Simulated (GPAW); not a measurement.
# YB2 (P6/mmm): the Y L₃ absorption edge, part 3 of 3

What does one-electron theory with a core hole give for the Y L₃ edge of YB2 (P6/mmm)?

GPAW 26.7.0; X-ray absorption from dipole matrix elements to empty bands, plane-wave PAW LDA.

So far. Step 5 (Spectrum with XCH, Y atom 1): Main maxima below 30 eV (height): 4.4 eV (3.03) and 26.6 eV (0.76).  Step 6 (Spectrum with FCH, Y atom 1): Against the first run the r.m.s. difference is 1 %. The highest intensity below 24 eV stays at 4.4 eV.

### Step 8. Spectrum with XCH, Y atom 1

A smaller cell brings the holes closer; here they are 3.3 Å apart.

Changed against the first core-hole run: supercell atoms from 24 to 6; the field's mesh follows (4×4×3 to 8×8×3).

Input file xas.py:

```python
import numpy as np
from ase import Atoms
from ase.parallel import parprint, paropen
from gpaw import GPAW, PW, FermiDirac, Mixer, MixerDif, setup_paths
from gpaw.test import gen
setup_paths.insert(0, '.')
gen('Y', name='fch2p', xcname='LDA', corehole=(2, 1, 1), write_xml=True)
from gpaw.mpi import world
world.barrier()

atoms = Atoms('Y2B4',
    cell=[[3.3042, 0, 0],
     [-1.6521, 2.86152114, 0],
     [0, 0, 7.693]],
    scaled_positions=[[0, 0, 0],
     [0, 0, 0.5],
     [0.66666667, 0.33333333, 0.25],
     [0.66666667, 0.33333333, 0.75],
     [0.33333333, 0.66666667, 0.25],
     [0.33333333, 0.66666667, 0.75]],
    pbc=True)
atoms.calc = calc = GPAW(legacy_gpaw=True, mode=PW(430), xc='LDA', setups={0: 'fch2p'},
    kpts={'size': (8, 8, 3), 'gamma': True}, occupations=FermiDirac(0.1),
    charge=-1, mixer=Mixer(0.1, 5, 50), maxiter=150,
    convergence={'density': 0.0001}, txt='scf.txt')
energy = atoms.get_potential_energy() + calc.get_reference_energy()
ef = calc.get_fermi_level()
out = dict(energy=energy, fermi=ef, forces=atoms.get_forces().tolist())
parprint(f'all-electron energy {energy:.4f} eV, Fermi level {ef:.4f} eV')
ev = np.array([[calc.get_eigenvalues(k, s) for k in range(len(calc.get_ibz_k_points()))] for s in range(calc.get_number_of_spins())])
out['homo'], out['lumo'], out['counts'] = ev[ev < ef].max(), ev[ev > ef].min(), sorted(set((ev < ef).sum((0, 2)).tolist()))
out['filled'] = (ev[:, 0] < ef).sum(1).tolist()

from ase.units import Ha
from gpaw.xas import dipole_matrix_elements
nb = int(calc.get_number_of_electrons() / 2) + 57
top, nb = nb, nb + 8 + nb // 12
nscf = calc.fixed_density(kpts={'size': (8, 8, 3), 'gamma': True}, nbands=nb,
    convergence={'bands': top, 'eigenstates': 1e-5}, maxiter=60, txt='nscf.txt')
cell = atoms.cell.array
ops = [cell.T @ U.T @ np.linalg.inv(cell.T) for U in nscf.wfs.kd.symmetry.op_scc]
E = np.arange(-6, 34, 0.1)
fwhm = np.interp(E, [4, 25], [1.5, 3.5])
Y, X, zero, highest = 0, 0, 1e9, 1e9
for spin in range(nscf.get_number_of_spins()):
    wfs = nscf.wfs
    A = dipole_matrix_elements(wfs.setups[0])
    eps = np.zeros((wfs.kd.nibzkpts, nb))
    d = np.zeros((3, A.shape[1], wfs.kd.nibzkpts, nb), complex)
    for kpt in wfs.kpt_u:
        if kpt.s == spin and 0 in kpt.P_ani:
            eps[kpt.k] = kpt.eps_n * Ha
            d[:, :, kpt.k] = (kpt.weight * wfs.nspins / 2) ** 0.5 * np.inner(A, kpt.P_ani[0])
    world.sum(eps)
    world.sum(d)
    T = np.einsum('amkn,bmkn->abkn', d, d.conj()).real
    T = sum(np.einsum('ai,ijkn,bj->abkn', R, T, R) for R in ops) / len(ops)
    empty = eps > ef
    zero, highest = min(zero, eps[empty].min()), min(highest, eps[:, top - 1].min())
    lines = [(eps, T, empty)] if spin == 0 else lines + [(eps, T, empty)]
for eps, T, empty in lines:
    f = np.einsum('aakn->akn', T).reshape(3, -1)
    x = eps.ravel() - zero
    w = np.interp(x, E, fwhm) / 2.35482
    g = np.exp(-0.5 * ((E[:, None] - x) / w) ** 2) / (w * (2 * np.pi) ** 0.5)
    Y = Y + (f * empty.ravel()) @ g.T
    X = X + (f * ~empty.ravel()) @ g.T
out.update(E=E.round(2).tolist(), xas=Y.tolist(), xes=X.tolist(), zero=zero, valid=highest - zero, nk=len(eps), nb=nb)
for i in range(0, len(E), 10):
    parprint(f'{E[i]:7.2f}', *(f'{v:10.3e}' for v in Y[:, i]))
import json
with paropen('out.json', 'w') as f:
    json.dump(out, f)
```

Run with:

```console
$ OMP_NUM_THREADS=1 mpirun -n 4 gpaw python xas.py
```

Numbers of over 12 decimals in the logs are rounded to 6 here.

What it wrote:

```text
Input parameters:
  charge: -1
  convergence: {density: 0.0001}
  kpts: {gamma: True,
         size: (8, 8, 3)}
  maxiter: 150
  mixer: {backend: pulay,
          beta: 0.1,
          method: separate,
          nmaxold: 5,
          weight: 50}
  mode: {ecut: 430.0,
         name: pw}
  occupations: {fixmagmom: False,
                name: fermi-dirac,
                width: 0.1}
  setups: {0: fch2p}

Initialize ...

[...]
*d    :     0.534913
--------------------------------

Diagonalizing with gridspacing h=0.050

state   all-electron     PAW
-------------------------------
4s:      -2.317952    -2.318410
4p:      -1.537864    -1.538528
4d:      -0.465087    -0.465594
*f:                   -0.036509
-------------------------------
all-electron energy -184576.7946 eV, Fermi level 8.9302 eV
[...]
32.00  1.130e-05  1.130e-05  1.200e-05
  33.00  1.225e-05  1.225e-05  1.100e-05
[key lines of the parts left out:]
Converged after 17 iterations.
Dipole moment: (-0.000000, -0.000000, -0.000000) |e|*Ang
Free energy:    -55.886446
Fermi level: 8.93019
```

Run time: 14 s. Hardware: 4 MPI ranks of Arm Neoverse V2, shared host; peak memory 0.23 GiB; 54 s of CPU time.

These settings depart from the first run's and aren't meant as converged.

The scaled spectrum changes by 11 % r.m.s. The highest intensity below 24 eV goes from 4.4 eV (3.03) to 4.0 eV (3.20).

```
E (eV)  first run  this run
  -2.0       0.00      0.00
  -0.5       0.17      0.19
   1.0       0.66      0.70
   2.5       1.72      1.99
   4.0       2.96      3.20
   5.5       2.38      2.10
   7.0       1.37      1.22
   8.5       0.78      0.76
  10.0       0.64      0.69
  11.5       0.56      0.48
  13.0       0.35      0.31
  14.5       0.31      0.31
  16.0       0.41      0.41
  17.5       0.49      0.48
  19.0       0.48      0.49
  20.5       0.45      0.49
  22.0       0.53      0.58
  23.5       0.63      0.65
  25.0       0.71      0.66
  26.5       0.76      0.66
  28.0       0.73      0.69
  29.5       0.67      0.68
  31.0       0.60      0.60
```

### Step 9. With and without the hole

Both curves are counted from their own zero, so only the shift of weight within the empty states shows.

```
E (eV)  no hole   XCH
  -2.0     0.00  0.00
  -1.0     0.02  0.04
   0.0     0.21  0.37
   1.0     0.30  0.66
   2.0     0.38  1.32
   3.0     0.76  2.15
   4.0     1.14  2.96
   5.0     1.75  2.75
   6.0     2.31  2.03
   7.0     2.45  1.37
   8.0     2.15  0.92
   9.0     1.60  0.68
  10.0     1.16  0.64
  11.0     1.04  0.62
  12.0     0.88  0.48
  13.0     0.60  0.35
  14.0     0.42  0.30
  15.0     0.40  0.34
  16.0     0.45  0.41
  17.0     0.53  0.48
  18.0     0.58  0.50
  19.0     0.58  0.48
  20.0     0.54  0.45
  21.0     0.52  0.47
  22.0     0.55  0.53
  23.0     0.62  0.60
  24.0     0.67  0.65
  25.0     0.72  0.71
  26.0     0.78  0.75
  27.0     0.81  0.76
  28.0     0.81  0.73
  29.0     0.81  0.69
  30.0     0.80  0.64
  31.0     0.77  0.60
  32.0     0.72  0.57
```

With each curve scaled to its own mean, the area from −2 to 6 eV with the hole is 11.3 against 5.7, and the centre of weight from −1 to 20 eV moves by -1.8 eV: the hole pulls the absorber's empty states down.

### Step 10. Outcome

```yaml
absorber_and_edge: Y L₃, atom 1 of the ground-state input (counted from 1)
surroundings: 12 B at 2.71 Å (12-fold, site symmetry 6/mmm)
highest_intensity_below_24_ev: 4.4 eV above the zero, height 3.03
```

What this shows: The Y L₃ edge of atom 1, with 12 B at 2.71 Å (12-fold, site symmetry 6/mmm), has its highest intensity of the first 24 eV at 4.4 eV above the zero, 3.0 times the mean level of the first 20 eV (Gaussian full width 1.5 eV up to 4 eV, rising linearly to 3.5 eV at 25 eV). With each curve scaled to its own mean, the area from −2 to 6 eV with the hole is 11.3 against 5.7, and the centre of weight from −1 to 20 eV moves by -1.8 eV: the hole pulls the absorber's empty states down. Changing the core hole to FCH alters the shape by 1 % r.m.s., so the result is insensitive to this choice. A cell with holes 3.3 Å apart changes the curve by 11 % r.m.s. (6 % after the best shift). At the Y L₃ edge of atom 1 polarisation matters most near 4.2 eV, where the curves differ by 0.3 on this scale. Only the L₃ part is meant: spin–orbit coupling of the core level isn't computed and the L₂ copy isn't added. The mesh is coarse (0.27 Å⁻¹ between points), so small maxima may be mesh ripples. The structure is a published determination, not relaxed.

[Banner, clock and machine lines of the logs are left out without a mark of their own.]

[Logs are printed without paths, hosts, clocks, repeated set-up lines and the standing remarks that a program may print on its own settings, such as how far it seeks lower states.]

[Hosts, paths, dates, database ids (printed as entryN), source tags and the programs' standing remarks are cut or masked in the printed files.]

[Lists of maxima count a maximum above −3 eV only where it reaches 4 % of the highest in the window and stands out from its surroundings by 2 % of it (1.5 % where it reaches 55 %); shoulders and weaker maxima are passed over, and of the rest the first, up to two pre-edge ones and the few strongest are named.]
